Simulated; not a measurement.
# Angle-resolved view of monolayer SnO, part 2 of 3

Wanted: the bands by layer, the work function or ionisation potential, and valence spectra of monolayer SnO.

DFT, PBEsol, plane-wave PAW, default files, scalar-relativistic (the session's first sound run).

So far, gap on the k-mesh (eV): step 2 (relaxing the atoms) 2.54.

## Step 3: Layer-resolved bands, DOS and potential (continued)

A(k,E), top over k along the path and E. Zero: valence-band maximum.

Ten even steps from '_' (0.00 eV⁻¹) to '@' (1.41 eV⁻¹), each cell a mean:
```
..__..******--==--..====--::::..::====..__::..::--%%@@==--==
==--::..==++++++##@@####==++==--------::__..======##======++
__..::::....====----==::**============**##++--==++____..====
______::::--________..**++==::____________::==**++--..--____
____::****::________--::::----::__________----____::**..____
****++..__::--::::--..____..--++**++++++==::____::--..----::
....__________::..______________::--------------::______..::
____________________________________________________________
____________________________________________________________
____________________________________________________________
____________________________________________..........______
::--::::::::::::::::::::::::::__..----------::........::::::
----..______________________--**++------::..________________
____....________________..--::____......::------::....______
____________________..::::______________________..__________
______..::....____..::..____________________________________
..__..__________________......__________________....________
::..________::----____________..................____..------
__......::::..__..::..__________........::::..____::::..____
______::..........__::..__....________________::--..........
__....________________..______________________..____________
--..____________________..__________________..______________
```
Columns: k along the path (Å⁻¹) from 0 to 3.19 (not evenly spaced); rows upwards: E (eV) from -6.42 to 6.37.

A(k,E), middle over k along the path and E. Zero: valence-band maximum.

Values in eV⁻¹, 12 rows by 16 columns, each cell a mean:
```
0.69 0.31 0.37 0.22 0.19 0.32 0.42 0.47 0.19 0.18 0.08 0.28 0.39 0.52 0.34 0.19
0.13 0.53 0.17 0.15 0.15 0.18 0.60 0.35 0.23 0.24 0.31 0.32 0.55 0.37 0.09 0.15
0.10 0.34 0.77 0.34 0.19 0.69 0.28 0.18 0.15 0.05 0.05 0.12 0.08 0.44 0.70 0.20
0.27 0.07 0.05 0.48 0.63 0.10 0.02 0.03 0.10 0.18 0.19 0.12 0.10 0.07 0.16 0.62
0.02 0.02 0.02 0.03 0.03 0.02 0.02 0.02 0.02 0.02 0.02 0.02 0.02 0.02 0.02 0.03
0.03 0.07 0.10 0.09 0.09 0.09 0.07 0.06 0.06 0.07 0.05 0.07 0.16 0.17 0.12 0.09
0.53 0.33 0.42 0.90 0.98 1.00 1.03 1.05 1.11 1.02 1.00 0.36 0.18 0.19 0.34 0.93
0.08 0.41 0.59 0.34 0.32 0.17 0.29 0.25 0.60 0.90 0.94 1.57 0.99 0.74 0.73 0.40
0.57 0.97 1.05 1.07 1.04 0.89 0.57 0.80 0.31 0.07 0.07 0.12 0.81 0.84 1.14 1.09
1.75 0.77 0.20 0.29 0.27 0.34 0.71 0.44 0.49 0.56 0.62 0.59 0.53 0.96 0.39 0.23
0.25 1.00 1.55 1.31 1.30 1.36 0.51 0.44 0.40 0.34 0.28 0.32 0.62 0.84 1.19 1.30
0.68 0.24 0.06 0.08 0.09 0.14 0.59 0.04 0.02 0.01 0.01 0.23 0.39 0.09 0.07 0.08
```
Columns: k along the path (Å⁻¹) from 0 to 3.19 (not evenly spaced); rows upwards: E (eV) from -6.42 to 6.37.

Peaks of A(k,E) at the labelled points: for each region the eleven nearest the zero at most, each over 6 % of that point's highest, and the highest may be left out; weight and spread sum the levels within three half widths or 0.3 eV, so near peaks share levels. Peaks of the spectral function, the first 40 of 108 rows:

```
point  weight on  E (eV)  A (1/eV)  weight near the peak  rms spread of levels (eV)
    S      total   -6.28     6.345                     2                      0.001
    S      total   -4.02     6.509                     2                      0.001
    S      total   -3.36     6.514                     2                      0.001
    S      total   -0.64     6.369                     2                      0.003
    S      total    3.02      6.34                     2                      0.003
    S      total    5.72     6.374                     2                      0.002
    S        top   -6.28     1.141                  0.36                      0.001
    S        top   -4.02     0.817                 0.254                      0.001
    S        top   -3.36     0.363                 0.107                      0.001
    S        top   -0.64     2.014                 0.635                      0.001
    S        top       3     2.384                 0.754                      0.001
    S        top    5.72     1.438                  0.45                      0.001
    S     middle   -6.28     3.285                 1.035                      0.001
    S     middle   -4.02     3.986                 1.217                      0.001
    S     middle   -3.36     5.257                 1.626                      0.001
    S     middle   -0.64      2.07                 0.648                      0.003
    S     middle    3.02     1.275                 0.401                      0.003
    S     middle    5.72     2.962                 0.934                      0.002
    Γ      total   -5.08     3.569                     2                      0.143
    Γ      total    -4.8      3.59                     2                      0.143
    Γ      total    -3.9     3.274                     1                          0
    Γ      total    -2.7     3.351                     1                          0
    Γ      total    -2.2     3.333                     1                          0
    Γ      total   -0.84     3.271                     1                          0
    Γ      total   -0.18     3.282                     1                          0
    Γ      total    2.82     3.637                     2                      0.129
    Γ      total    3.06     3.629                     2                      0.129
    Γ      total    5.24     7.039                     3                      0.073
    Γ      total    5.96     3.521                     1                          0
    Γ        top   -5.08      0.22                 0.125                      0.143
    Γ        top    -4.8      0.25                 0.125                      0.143
    Γ        top    -3.9     1.269                 0.398                          0
    Γ        top    -2.7     0.136                 0.036                          0
    Γ        top    -2.2     0.274                 0.082                          0
    Γ        top   -0.18     0.904                 0.282                          0
    Γ        top    2.82     0.885                 0.432                      0.127
    Γ        top    3.06     0.688                 0.432                      0.127
    Γ        top    5.26     1.956                 0.788                      0.065
    Γ        top    5.96     1.334                 0.392                          0
    Γ     middle   -5.08     2.819                 1.574                      0.143
```

The DOS has structure finer than the step of the table below, so its rows give means over 1 eV, whole bins alone (the curve runs from -22.5 to 6.11 eV). Peaks (eV: height): total -20.2: 61.8; O 2p -4.8: 2.37, -4.5: 2.11, -4.0: 2.30, -2.4: 2.57; Sn 5s -7.1: 2.12, -6.3: 0.825, -5.6: 0.613, -0.2: 1.07; Sn 5p 3.1: 2.41, 4.1: 1.68, 5.4: 3.09, 5.8: 2.42; O 2s -20.6: 1.37, -17.4: 1.81, -16.9: 1.80, -16.5: 1.37.

DOS against E, zero at the valence-band maximum; means over each step; values in states/eV/cell:

```
E (eV)   total     O 2p    Sn 5s    Sn 5p     O 2s    Sn 4d
   -21    2.80  0.00222  0.00744   0.0402    0.307     2.45
   -20    17.2   0.0623  0.00993   0.0236    0.111     17.0
   -19   0.301   9.5e-4   0.0417   0.0434    0.192   0.0222
   -18    1.16  0.00829   0.0838    0.173    0.741    0.148
   -17    2.02   0.0101   0.0356    0.218     1.49    0.264
   -16   0.521  0.00111  0.00107   0.0167    0.440   0.0600
   -15       0        0        0        0        0        0
   -14       0        0        0        0        0        0
   -13       0        0        0        0        0        0
   -12       0        0        0        0        0        0
   -11       0        0        0        0        0        0
   -10       0        0        0        0        0        0
    -9  3.7e-4   1.9e-4   1.6e-4   2.4e-5        0        0
    -8   0.503    0.257    0.215   0.0220  0.00581  0.00166
    -7    1.97    0.960    0.931   0.0364   0.0336  0.00561
    -6   0.815    0.378    0.363  0.00864   0.0589  0.00175
    -5    2.29     1.49    0.267    0.435   0.0614   0.0140
    -4    2.34     1.65    0.183    0.431   0.0471   0.0116
    -3    1.98     1.64   0.0360    0.240   0.0257   0.0123
    -2    1.83     1.40    0.147    0.230   0.0256  0.00912
    -1    2.64     1.38    0.599    0.616   0.0142  0.00357
     0    1.63    0.690    0.430    0.496   8.0e-4  0.00128
     1       0        0        0        0        0        0
     2  0.0407  0.00101  0.00186   0.0318  0.00386        0
     3    2.40    0.248    0.116     1.67    0.193  0.00208
     4    1.92    0.272    0.148     1.21   0.0982  0.00190
     5    2.92    0.401    0.117     1.81   0.0508  0.00230
```

Simulated valence spectra by photon energy, shown to 13 eV, since a deeper line would dwarf them at some energies; the 100 % can be that line's tail at the edge; this run's widths, added to any smearing of the DOS itself: Gaussian 0.3 eV, Lorentzian 0.1 eV plus 0.03 an eV of depth. The intensity by binding energy, zero at the valence-band maximum; values in % of the maximum within 13 eV:

```
binding energy (eV)  21.2 eV  100 eV  250 eV  1486.7 eV  9251.7 eV
                 -1     1.64    1.81    2.30       3.40       1.54
                  0     49.4    43.1    51.5       65.0       58.6
                  1     74.0    69.5    76.6       74.1       66.2
                  2     67.2    66.8    65.6       33.9       20.8
                  3     81.4    80.5    75.5       28.7       10.7
                  4     92.9    91.7    94.4       58.4       36.7
                  5     82.7    81.0    84.7       57.4       35.9
                  6     21.0    25.9    34.3       37.3       33.1
                  7     51.5    60.9    77.3       92.0       97.8
                  8     14.4    16.9    21.3       26.9       23.8
                  9     1.86    3.06    4.82       9.38       3.37
                 10    0.818    2.13    3.98       9.37       1.92
                 11    0.501    2.11    4.34       11.0       1.70
                 12        -    2.42    5.31       13.7       1.84
```

Maxima picked by a test of local sharpness, so broad peaks and shoulders can be missing; peaks within 0.45 eV of a curve's cut are left out. Valence peaks, by row:

```
photon energy (eV)  binding energy (eV)  height (% of the maximum within 13 eV)  main shell  its share (%)
              21.2                7.068                                   52.71        O 2p          98.28
              21.2                4.718                                   95.52        O 2p          90.13
              21.2                4.068                                   94.08        O 2p          90.97
              21.2                3.468                                   85.46        O 2p          92.98
              21.2                2.418                                     100        O 2p          95.55
              21.2               0.7179                                   89.92        O 2p          87.07
               100                20.22                                   606.2       Sn 4d          97.39
               100                17.07                                   81.49        O 2s          77.33
               100                7.068                                   62.04        O 2p          84.13
               100                4.718                                   94.44        O 2p          91.85
               100                4.068                                      93        O 2p          92.71
               100                3.468                                   83.12        O 2p          96.31
               100                2.418                                     100        O 2p          96.26
               100               0.7179                                   84.69        O 2p          93.14
               250                20.22                                    1375       Sn 4d          97.26
               250                17.07                                   209.3        O 2s          79.62
               250                7.068                                   78.47        O 2p          57.04
               250                4.718                                     100        O 2p          74.39
               250                4.068                                   96.57        O 2p          76.57
               250                3.468                                   78.95        O 2p          86.97
               250                2.418                                   94.58        O 2p          87.29
               250               0.6679                                   91.95        O 2p          73.05
              1487                20.22                                    4977       Sn 4d          99.38
              1487                17.32                                   296.2       Sn 4d          53.96
              1487                7.068                                   93.76       Sn 5s          81.59
              1487                4.768                                    68.9       Sn 5s          34.72
              1487                4.118                                   62.48       Sn 5s           34.6
              1487                2.418                                   37.92       Sn 5p          25.96
              1487                1.168                                    76.3       Sn 5s          55.47
              1487               0.2179                                     100       Sn 5s           56.2
              9252                20.22                                   461.3       Sn 4d          98.12
              9252                17.27                                   51.73        O 2s          55.39
              9252                7.068                                     100       Sn 5s          97.18
              9252                5.518                                   36.29       Sn 5s          87.39
              9252                4.768                                    44.9       Sn 5s          67.68
              9252                4.118                                   40.62       Sn 5s          67.62
              9252                1.168                                   68.08       Sn 5s          78.95
              9252               0.2179                                    91.8       Sn 5s          77.79
```

From the valence-band maximum. The planar mean, electrostatic potential by z:

```
z (Å)  planar mean, electrostatic potential (eV)
    0                                       5.36
    1                                       5.37
    2                                       5.37
    3                                       5.37
    4                                       5.36
    5                                       5.33
    6                                       4.83
    7                                     -0.341
    8                                     -0.673
    9                                      -7.26
   10                                      0.241
   11                                       1.57
   12                                       5.07
   13                                       5.34
   14                                       5.36
   15                                       5.36
   16                                       5.36
   17                                       5.36
```

The intensity has structure finer than the step of the table below, so its rows give means over 1 eV, whole bins alone (the curve runs from -22.5 to 1.41 eV). Peaks (eV: height): O K -7.1: 53.7, -2.4: 99.9, -0.7: 81.4; O K, E along x -7.1: 51.9, -4.8: 86.1, -2.4: 114, -0.8: 91.5; O K, E along y -7.1: 52.5, -4.8: 84.4, -2.4: 103, -0.8: 113; O K, E along z -7.1: 56.9, -4.1: 134, -0.2: 137.

Shapes are the site's partial DOS without matrix elements, which overweights lines from ligand s bands. The intensity by emission energy less the core level's binding energy, zero at the valence-band maximum; means over each step; values in % of the unpolarised maximum:

```
emission energy less the core level's binding energy (eV)    O K  O K, E along x  O K, E along y  O K, E along z
                                                      -21  0.866           0.944           0.925           0.729
                                                      -20   1.85            1.98            1.96            1.62
                                                      -19  0.493           0.560           0.563           0.356
                                                      -18  0.544           0.702           0.737           0.194
                                                      -17  0.555           0.710           0.778           0.179
                                                      -16  0.298           0.349           0.366           0.181
                                                      -15  0.237           0.255           0.254           0.203
                                                      -14  0.268           0.283           0.278           0.243
                                                      -13  0.331           0.350           0.341           0.303
                                                      -12  0.437           0.465           0.450           0.396
                                                      -11  0.625           0.675           0.647           0.551
                                                      -10   1.02            1.14            1.08           0.846
                                                       -9   2.54            3.19            2.83            1.61
                                                       -8   15.6            21.4            18.1            7.22
                                                       -7   42.6            43.8            44.1            40.0
                                                       -6   25.8            30.0            30.0            17.5
                                                       -5   70.2            69.1            69.9            71.7
                                                       -4   83.7            62.9            61.5             127
                                                       -3   84.4            79.7            74.3            99.1
                                                       -2   71.4            89.1            83.4            41.6
                                                       -1   67.8            79.7            96.3            27.5
                                                        0   37.8            20.4            22.9            70.1
```

Sums over each group's atoms; left-over states aren't shared out by site. Site centres, by row:

```
  group  element  shell  occupied states  centre of occupied part (eV)  centre up to the window's top (eV)
layer 1       Sn     5s            1.675                        -5.023                              -3.856
layer 1       Sn     5p            1.515                        -5.103                               1.235
layer 1       Sn     4d            9.994                        -20.14                              -20.14
layer 2        O     2s            3.552                        -16.68                              -14.78
layer 2        O     2p            9.938                         -3.62                              -2.746
layer 3       Sn     5s            1.675                         -5.02                              -3.852
layer 3       Sn     5p            1.515                        -5.104                               1.232
layer 3       Sn     4d            9.994                        -20.14                              -20.13
```

Window up to 6.1 eV. Shell moments, by row:

```
element  shell  occupied states an atom  centre of occupied part (eV)  rms width of occupied part (eV)  centre up to the window's top (eV)  rms width up to the window's top (eV)
     Sn     5s                    1.675                        -5.022                            4.201                              -3.854                                  5.021
     Sn     5p                    1.515                        -5.104                            6.077                               1.234                                  5.792
     Sn     4d                    9.994                        -20.14                            1.033                              -20.13                                  1.133
      O     2s                    1.776                        -16.68                            3.716                              -14.78                                  6.919
      O     2p                    4.969                         -3.62                            2.551                              -2.746                                  3.511
```

The run (SCF, states at listed k-points, fields at the nuclei and DOS, PBEsol, SnO, 4 atoms, k-mesh 8×8×1, cutoff 420 eV) took 15 s on 4 threads of Arm Neoverse V1, shared host.

(Part 2 of 3 ends here.)

[Logs are printed without paths, hosts, clocks, repeated set-up lines and the standing remarks that a program may print on its own settings, such as how far it seeks lower states.]

[Hosts, paths, dates, database ids (printed as entryN), source tags and the programs' standing remarks are cut or masked in the printed files.]

[Maps of the electrostatic potential energy from the program leave out the sawtooth potential of an applied field or a dipole correction, so their vacuum need not be flat; work functions include it.]
